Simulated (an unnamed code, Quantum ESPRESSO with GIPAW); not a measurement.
# NaCSN: from the crystal structure to its NMR spectrum, part 2 of 2

What would the 13C NMR spectrum of NaCSN look like, and which site gives which line?

Quantum ESPRESSO with GIPAW; PBEsol.

So far. Step 3 (Magnetic response): In this run the largest span is that of N (site symmetry m), with principal values -129.8, -114.4 and 309.4 ppm. On S the most shielded direction lies along its short bond to C: a field along the bond can't mix the bonding orbital with those across it, so the paramagnetic term is smallest there. On N the most shielded direction lies along its short bond to C: a field along the bond can't mix the bonding orbital with those across it, so the paramagnetic term is smallest there.

## Step 4: Quadrupolar couplings

Level of this step: DFT, PBEsol, plane-wave PAW, default files, scalar-relativistic, field gradients (unnamed code).

23Na, 14N and 33S have a quadrupole moment, which couples to the field gradient and broadens the lines. The gradient is a property of the ground-state density and needs no response; it is taken from a second code that counts the whole PAW charge. C_Q = eQV_zz/h, with Q = 0.104 barn for 23Na, 0.02044 barn for 14N, -0.0694 barn for 33S.

This step: DFT, PBEsol, plane-wave PAW, default files (PAW set soft_2), scalar-relativistic, field gradients (unnamed code), on the same atoms.

Contents of input.yaml:

```yaml
crystal:
  lattice:
    - [13.276, 0.0, 0.0]
    - [0.0, 4.035, 0.0]
    - [0.0, 0.0, 5.601]
  atoms:
    - { symbol: S, position: [0.3129225766, 0.75, 0.6191165018] }
    - { symbol: S, position: [0.8129225766, 0.75, 0.8808834982] }
    - { symbol: S, position: [0.6870774234, 0.25, 0.3808834982] }
    - { symbol: S, position: [0.1870774234, 0.25, 0.1191165018] }
    - { symbol: Na, position: [0.1040213978, 0.75, 0.4437276312] }
    - { symbol: Na, position: [0.6040213978, 0.75, 0.0562723688] }
    - { symbol: Na, position: [0.8959786022, 0.25, 0.5562723688] }
    - { symbol: Na, position: [0.3959786022, 0.25, 0.9437276312] }
    - { symbol: "N", position: [0.433101996, 0.75, 0.2039936802] }
    - { symbol: "N", position: [0.933101996, 0.75, 0.2960063198] }
    - { symbol: "N", position: [0.566898004, 0.25, 0.7960063198] }
    - { symbol: "N", position: [0.066898004, 0.25, 0.7039936802] }
    - { symbol: C, position: [0.3830711803, 0.75, 0.3801337809] }
    - { symbol: C, position: [0.8830711803, 0.75, 0.1198662191] }
    - { symbol: C, position: [0.6169288197, 0.25, 0.6198662191] }
    - { symbol: C, position: [0.1169288197, 0.25, 0.8801337809] }
kpoints:
  mp_grid: { grid: [2, 5, 3] }
scf:
  occupations: { method: fixed }
hamiltonian:
  xc: pbesol
  pseudopotentials: { kind: paw, frozen_core: stored }
output:
  forces: false
  stress: false
  efg: { quadrupole_moments_barn: { S: -0.0694, Na: 0.104, "N": 0.02044 } }
  write_density: true
  write_potential: true
  elf: true
  volumetric_format: npy
```

Launch:

```bash
$ dft run input.yaml --threads 4 --pin off --max-ram 16384MiB --backend cpu --events-out ev --progress --plain --runs-dir out
```

The program printed:

```text
[... set-up, SCF cycles and energies left out ...]
--- PAW observables at the nuclei: V_zz in 10²¹ V/m², potentials from the cell's mean, atoms counted from 1 ---
  atom   1  S  V_zz =   +20.672061   η = 0.0395   by run symmetry: allowed   C_q = -34.6895 MHz
  atom   2  S  V_zz =   +20.672061   η = 0.0395   by run symmetry: allowed   C_q = -34.6895 MHz
  atom   3  S  V_zz =   +20.672061   η = 0.0395   by run symmetry: allowed   C_q = -34.6895 MHz
  atom   4  S  V_zz =   +20.672061   η = 0.0395   by run symmetry: allowed   C_q = -34.6895 MHz
  atom   5  Na V_zz =    +0.415859   η = 0.7353   by run symmetry: allowed   C_q = +1.0458 MHz
  atom   6  Na V_zz =    +0.415859   η = 0.7353   by run symmetry: allowed   C_q = +1.0458 MHz
  atom   7  Na V_zz =    +0.415859   η = 0.7353   by run symmetry: allowed   C_q = +1.0458 MHz
  atom   8  Na V_zz =    +0.415859   η = 0.7353   by run symmetry: allowed   C_q = +1.0458 MHz
  atom   9  N  V_zz =    -3.705287   η = 0.0652   by run symmetry: allowed   C_q = -1.8313 MHz
  atom  10  N  V_zz =    -3.705287   η = 0.0652   by run symmetry: allowed   C_q = -1.8313 MHz
  atom  11  N  V_zz =    -3.705287   η = 0.0652   by run symmetry: allowed   C_q = -1.8313 MHz
  atom  12  N  V_zz =    -3.705287   η = 0.0652   by run symmetry: allowed   C_q = -1.8313 MHz
  atom  13  C  V_zz =    -3.111476   η = 0.0582   by run symmetry: allowed
  atom  14  C  V_zz =    -3.111476   η = 0.0582   by run symmetry: allowed
  atom  15  C  V_zz =    -3.111476   η = 0.0582   by run symmetry: allowed
  atom  16  C  V_zz =    -3.111476   η = 0.0582   by run symmetry: allowed
--- Band table (eV; the first three rows and the last of 12) ---
  k-point 0: bands = ["-48.0348", "-48.0348", "-48.0329", "-48.0329", "-20.1439", "-20.1432", "-20.1420", "-20.1412", "-20.1278", "-20.1276", "-20.1227", "-20.1226", "-20.1112", "-20.1110", "-20.1090", "-20.1074", "-15.3623", "-15.3355", "-15.2927", "-15.2701", "-11.7480", "-11.7232", "-11.5587", "-11.5438", "-4.5301", "-4.4961", "-4.3381", "-4.3095", "-2.8035", "-2.5396", "-2.2141", "-2.1098", "-2.0753", "-2.0428",  [...]
  k-point 1: bands = ["-48.0348", "-48.0348", "-48.0329", "-48.0329", "-20.1442", "-20.1439", "-20.1423", "-20.1420", "-20.1278", "-20.1277", "-20.1227", "-20.1226", "-20.1111", "-20.1110", "-20.1085", "-20.1077", "-15.3322", "-15.3177", "-15.2929", "-15.2827", "-11.7299", "-11.6976", "-11.6370", "-11.6082", "-4.3961", "-4.3016", "-4.2785", "-4.2480", "-2.8968", "-2.7157", "-2.4669", "-2.4473", "-2.1023", "-1.9996",  [...]
  k-point 2: bands = ["-48.0345", "-48.0345", "-48.0330", "-48.0330", "-20.1427", "-20.1425", "-20.1399", "-20.1395", "-20.1305", "-20.1300", "-20.1289", "-20.1283", "-20.1142", "-20.1136", "-20.1075", "-20.1068", "-15.3397", "-15.3178", "-15.2831", "-15.2653", "-11.7059", "-11.6851", "-11.5500", "-11.5386", "-4.4685", "-4.4128", "-4.3011", "-4.2713", "-2.6947", "-2.6205", "-2.3511", "-2.2744", "-2.2732", "-2.0448",  [...]
  k-point 11: bands = ["-48.0339", "-48.0339", "-48.0334", "-48.0334", "-20.1428", "-20.1428", "-20.1407", "-20.1407", "-20.1354", "-20.1354", "-20.1320", "-20.1320", "-20.1137", "-20.1137", "-20.1093", "-20.1093", "-15.2818", "-15.2818", "-15.2697", "-15.2697", "-11.6104", "-11.6104", "-11.5796", "-11.5796", "-4.1976", "-4.1976", "-4.1545", "-4.1545", "-2.6268", "-2.6268", "-2.5715", "-2.5715", "-2.3955", "-2.3955", [...]

[the lines on potentials at the nuclei are left out]
```

The job ended after 3.3 s (4 threads of AMD EPYC 7R43, shared host; peak memory 0.81 GiB).

The coupling of 33S on S (spin 3/2, C_Q -34.69 MHz) is strong: ν_Q = 3C_Q/[2I(2I−1)] reaches 56 % of the Zeeman splitting at 9.4 T. Second-order theory fails there; such lines are recorded static at high field, or by NQR.

## Step 5: NMR parameters by site

A shielding is counted from the bare nucleus and a shift from a reference compound, with the opposite sign. Here the reference is a mean over several measured solids, with the slope held at one.

To turn shieldings into shifts, lines fitted to measured solids are used. 13C: δ = (162.2 − σ), zero at TMS, fitted to 6 measured values, from C, KHCO3, Li2CO3, MgCO3, Na2CO3 and SiC, with a scatter of 0.77 ppm r.m.s., on σ without the shape term. Kinds of site that fitted badly were split off after the misses were seen, so the scatter is that of the points kept.

Covalently bonded atoms count as neighbours within 1.18 times the sum of their radii. Otherwise a cation's neighbours lie within 1.2 times its shortest bond (1.3 for large cations, each anion's radius taken off where they differ), and an anion's are the cations that count it.

| site | atom no. | atoms in cell | surroundings | bonds (Å) | δ_iso (ppm) | C_Q (MHz) | η_Q |
| --- | --- | --- | --- | --- | --- | --- | --- |
| S | 1 | 4 | bound to C | 1.631 | - | -34.7 | 0.04 |
| Na | 5 | 4 | NaN3S3 | 2.42 to 2.94 | - | 1.05 | 0.74 |
| N | 9 | 4 | bound to C | 1.189 | - | -1.83 | 0.07 |
| C | 13 | 4 | CNS | 1.19 to 1.63 | 143.6 | - | - |

Simulated spectrum: 13C MAS at 40 kHz, 16.4 T (175.6 MHz), lines broadened by 1.7 ppm; rigid lattice, with dipolar and J couplings left out. Lines over 1.5 % of the strongest (ppm: area): 371.3: 0.09, 143.6: 1.00, -84.2: 0.07, -312.0: 0.02. Spinning sidebands lie 227.8 ppm apart.

Simulated spectrum: 23Na fast MAS, 9.4 T (105.9 MHz), central transition to second order, lines broadened by 0.8 ppm; the axis counts ppm from the isotropic position of Na, as −Δσ; rigid lattice, with dipolar and J couplings and satellite transitions left out.

offset (ppm), intensity and a bar:
```
     3.40       0.00 
     2.98       0.00 
     2.56       0.00 
     2.14       0.00 
     1.76       0.01 
     1.34       0.01 
     0.92       0.01 
     0.53       0.04 #
     0.11       0.13 ####
    -0.30       0.32 #########
    -0.69       0.42 #############
    -1.11       0.49 ###############
    -1.53       0.56 #################
    -1.95       0.68 ####################
    -2.33       0.85 #########################
    -2.75       0.98 #############################
    -3.11       1.00 ##############################
    -3.17       1.00 ##############################
    -3.56       0.88 ##########################
    -3.98       0.57 #################
    -4.40       0.40 ############
    -4.78       0.34 ##########
    -5.20       0.30 #########
    -5.62       0.24 #######
    -6.04       0.16 #####
    -6.43       0.09 ###
    -6.85       0.04 #
    -7.27       0.01 
    -7.65       0.01 
    -8.07       0.00 
    -8.49       0.00 
    -8.88       0.00 
    -9.30       0.00 
    -9.72       0.00 
   -10.10       0.00
```

Most prominent maxima (ppm: height): -3.11: 1.00.

## Step 6: What came out

| Quantity | Value |
| --- | --- |
| 13C shift | 143.6 ppm |
| 23Na shielding without shape term | 544.1 ppm |
| 23Na size of C_Q | 1.05 MHz |
| 15N shielding without shape term | 21.7 ppm |
| 14N size of C_Q | 1.83 MHz |
| 33S shielding without shape term | 688.2 ppm |
| 33S size of C_Q | 34.69 MHz |

13C has one site (CNS), with isotropic shift 143.6 ppm. No sound run at another cutoff or mesh is at hand, so convergence rests on the f-sum rule and on experience with these files. This build of gipaw.x prints that it is not audited and that its numbers are no references by themselves. It also reports spline_ps as false although the input sets it; why was not traced. The field gradients use PAW files made for PBE.

[Banner, clock, file and message-heading lines were taken out of the pw.x and gipaw.x logs.]

[Logs are printed without paths, hosts, clocks, repeated set-up lines and the standing remarks that a program may print on its own settings, such as how far it seeks lower states.]

[Hosts, paths, dates, database ids (printed as entryN), source tags and the programs' standing remarks are cut or masked in the printed files.]

[Where no reference line passes its bar on scatter, no shift is given, so a measured shift of this compound may stand uncompared.]

[This study's Quantum ESPRESSO runs used a patched development version (8.0dev).]
